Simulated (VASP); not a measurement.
# Hubbard U of the Er f shell in ErB₂ from its response to a potential shift

ErB₂ is a layered hexagonal metal in which sheets of erbium alternate with boron nets. Its magnetic moment sits in the Er 4f shell, which the local density approximation (LDA) describes badly: it tends to leave a partly filled f band at the Fermi level. The usual remedy adds a Hubbard term, and its strength U has to come from somewhere. Here it is drawn from the response of the f occupation to a small potential shift. The first value of U reached below is wrong; the fault is found and mended before anything is compared.

## The cost of changing an occupation

Let $E(n)$ be the lowest energy of the crystal when the f shell of Er is held at occupation $n$. Instead of imposing $n$, one applies a shift $\alpha$ to the shell, counted positive where it attracts electrons, and minimises

$$F(\alpha)=\min_n\,[E(n)-\alpha n].$$

At the minimum $dE/dn=\alpha$. Differentiating once more gives

$$\frac{d^2E}{dn^2}=\frac{d\alpha}{dn}=\frac{1}{\chi},\qquad \chi=\frac{dn}{d\alpha}.$$

The response $\chi$ is the slope of occupation against shift. It is called screened when the density relaxes, and bare, $\chi_0$, when the Hartree and exchange-correlation potential is kept frozen.

Over a small range both are taken as slopes of straight lines $n=a+b\alpha$. Setting the derivatives of $\sum_i(n_i-a-b\alpha_i)^2$ with respect to $a$ and $b$ to zero gives

$$a=\bar n-b\bar\alpha,\qquad b=\frac{S_{xy}}{S_{xx}},\qquad S_{xx}=\sum_i u_i^2,\quad S_{xy}=\sum_i u_iw_i,$$

with $u_i=\alpha_i-\bar\alpha$ and $w_i=n_i-\bar n$.

## The two slopes

The occupations were computed in LDA for the primitive cell, with one Er atom; the starting structure came from the Crystallography Open Database. A fifth shift is withheld as a test.

| quantity | symbol | value | unit | origin |
| --- | --- | --- | --- | --- |
| withheld shift, counted positive where it draws electrons in | $\alpha^*$ | 0.2 | eV | setting of the series |

With the density frozen:

Frozen density; u = α less its mean, w = n less its mean; the sums of the last two columns are S_xx and S_xy (computed: VASP 6.6.1, plane waves and PAW, linear-response U, LDA):

| row | α (eV) | n | u | w | u² | u·w |
| --- | --- | --- | --- | --- | --- | --- |
| 1 | −0.2 | 10.980 | −0.15 | −0.1567 | 0.022500 | 0.023505 |
| 2 | −0.1 | 11.055 | −0.05 | −0.0817 | 0.002500 | 0.004085 |
| 3 | 0.0 | 11.184 | 0.05 | 0.0473 | 0.002500 | 0.002365 |
| 4 | 0.1 | 11.328 | 0.15 | 0.1913 | 0.022500 | 0.028695 |
| sum | −0.2 | 44.547 |  |  | 0.050000 | 0.058650 |
| mean | −0.05 | 11.1367 |  |  |  |  |

$$\chi_0=\frac{0.058650}{0.050000}=1.17\ \text{eV}^{-1}$$

$$n_0=11.1367-1.17\times(-0.05)=11.1952$$

With the density relaxed:

Relaxed density; u = α less its mean, w = n less its mean; the sums of the last two columns are S_xx and S_xy (computed: VASP 6.6.1, plane waves and PAW, linear-response U, LDA):

| row | α (eV) | n | u | w | u² | u·w |
| --- | --- | --- | --- | --- | --- | --- |
| 1 | −0.2 | 11.159 | −0.15 | −0.0195 | 0.022500 | 0.0029250 |
| 2 | −0.1 | 11.172 | −0.05 | −0.0065 | 0.002500 | 0.0003250 |
| 3 | 0.0 | 11.184 | 0.05 | 0.0055 | 0.002500 | 0.0002750 |
| 4 | 0.1 | 11.199 | 0.15 | 0.0205 | 0.022500 | 0.0030750 |
| sum | −0.2 | 44.714 |  |  | 0.050000 | 0.0066000 |
| mean | −0.05 | 11.1785 |  |  |  |  |

$$\chi=\frac{0.0066000}{0.050000}=0.132\ \text{eV}^{-1}$$

$$n=11.1785-0.132\times(-0.05)=11.1851$$

Relaxation therefore weakens the response by the factor

$$\frac{\chi_0}{\chi}=\frac{1.17}{0.132}=8.86.$$

## A first value of U

The energy curvature is the cost of crowding electrons into the shell, and that cost looks like the interaction sought:

$$U=\frac{1}{\chi}=\frac{1}{0.132}=7.58\ \text{eV}.$$

The unit is right and the size is plausible for an f shell, so neither raises suspicion. A limiting case does. If the electrons did not interact, relaxing the density would change nothing, and $\chi$ would equal $\chi_0$. The rule would then return $1/\chi_0$, about 0.9 eV, for a system whose U must be zero.

## The missing term

The fault lies in reading the whole curvature as interaction. Even independent electrons resist a change of $n$, because the f states must rehybridise with their surroundings. That resistance is $1/\chi_0$, and it has to be taken off.

To see this, assume that the induced potential acts on the shell as a uniform repulsive shift $U\,\delta n$. The electrons then respond, as independent particles, to what is left of the applied shift:

$$\delta n=\chi_0(\alpha-U\,\delta n).$$

Putting $\delta n=\chi\alpha$ and dividing by $\chi_0\chi\alpha$ gives

$$\frac{1}{\chi_0}=\frac{1}{\chi}-U,\qquad\text{so}\qquad U=\frac{1}{\chi}-\frac{1}{\chi_0}.$$

This vanishes when $\chi=\chi_0$, as it should. The mended value is

$$U=\frac{1}{0.132}-\frac{1}{1.17}=6.72\ \text{eV}.$$

## How uncertain is it?

The residuals of the relaxed series show how well its line is determined.

Residuals of the line, n less (intercept + slope × α) (arithmetic):

| α | n | line | residual |
| --- | --- | --- | --- |
| −0.2 | 11.159 | 11.1587 | 0.0003 |
| −0.1 | 11.172 | 11.1719 | 0.0001 |
| 0.0 | 11.184 | 11.1851 | −0.0011 |
| 0.1 | 11.199 | 11.1983 | 0.0007 |

Squaring the residuals, adding them, dividing by $4-2=2$ and taking the root gives the scatter $s=9.5\times10^{-4}$.

Since $\sum_i u_i=0$, the slope can be written $b=\sum_i u_in_i/S_{xx}$. Independent errors of size $s$ in the $n_i$ then give it the standard error $s/\sqrt{S_{xx}}$. From $|d(1/\chi)/d\chi|=1/\chi^2$ it follows that

$$\sigma_U=\frac{s}{\sqrt{S_{xx}}\,\chi^2}=\frac{9.5\times10^{-4}}{\sqrt{0.050000}\times0.132^2}=0.24\ \text{eV}.$$

The small screened slope makes U sensitive: the relaxed occupation changes by only 0.040 over the whole series, and it is printed to 0.001. Rounding alone accounts for roughly a third of the scatter. With two degrees of freedom the standard error is itself poorly known; for normally distributed errors a 95 % range would reach about 1 eV to either side.

The bare slope adds a doubt of another kind. Successive steps in the frozen occupations are roughly 0.08, 0.13 and 0.14, so the response bends and its slope depends on the shifts chosen. A change of $\chi_0$ by a quarter would move U by about 0.2 eV, as much as the standard error.

## The withheld shift

At $\alpha^*=0.2$ eV, one step beyond the fitted range, the lines predict

$$n_0^*=11.1952+1.17\times0.2=11.43\quad\text{(frozen)},$$

$$n^*=11.1851+0.132\times0.2=11.21\quad\text{(relaxed)}.$$

| quantity | model | reference value | unit | model less reference |
| --- | --- | --- | --- | --- |
| occupation at the withheld shift, frozen density | 11.43 | 11.43 (a) | – | 0 |
| the same, relaxed density | 11.21 | 11.21 (a) | – | 0 |
| U, against the same rule on all five shifts | 6.72 | 6.67 (b) | eV | +0.050 (+0.7 %) |

(a) Full calculation of the withheld shift, by VASP 6.6.1, plane waves and PAW, linear-response U, LDA.

(b) Full calculation: VASP 6.6.1, plane waves and PAW, linear-response U, LDA.

Both occupations agree with the full calculation at that shift to the digits given. The frozen hit is partly luck, since the same line misses the computed occupation at zero shift by 0.011. The relaxed hit is a mild test: the predicted change from zero shift is only about 0.03, so agreement to a hundredth checks it only coarsely.

The U from all five shifts lies well within the standard error of the four-shift value. This shows that the fit is stable. It doesn't show that U is right, because both values share the same method and four of the same points.

## What the fit cannot show

The shift acts on every Er atom of the crystal at once, so the result mixes the interaction within one shell with that between neighbouring shells. Separating them needs a larger cell and the inverse of the full response matrix between sites. The resulting change in U is not contained in $\sigma_U$, and its sign can't be read from these data.

## Using the number

In an LDA+U calculation of ErB₂, U sets roughly the distance between filled and empty f states, so an error in U passes almost undiminished into that distance. For moving the f states away from the Fermi level, an error of about 1 eV is bearable. For placing a level to 0.1 eV it is not, and the statistical error alone already rules that out. Small energy differences, such as those between magnetic orders, should be recomputed with U raised and lowered by 1 eV and trusted only if their sign survives.

The value also belongs to its definition of the occupation, here the atomic spheres of the PAW data. A program that counts f electrons with other projectors needs its own U.

Wall times in the study that this comes from, which may hold more runs than are used here (VASP, ErB2, 3 atoms, k-mesh 5×5×4, cutoff 420 eV), all on 2 MPI ranks of Intel Xeon 6975P-C (Granite Rapids), shared host:

| run | level | runs | wall time |
| --- | --- | --- | --- |
| SCF | LDA, spin-polarised | 1 | 31 s |
| states at fixed density | LDA+U, spin-polarised | 4 | 3.8 to 4.4 s each |
| SCF | LDA+U, spin-polarised | 4 | 11 to 15 s each |

Each time is that of one step. Some steps read the files of earlier runs, which need not all be listed here.
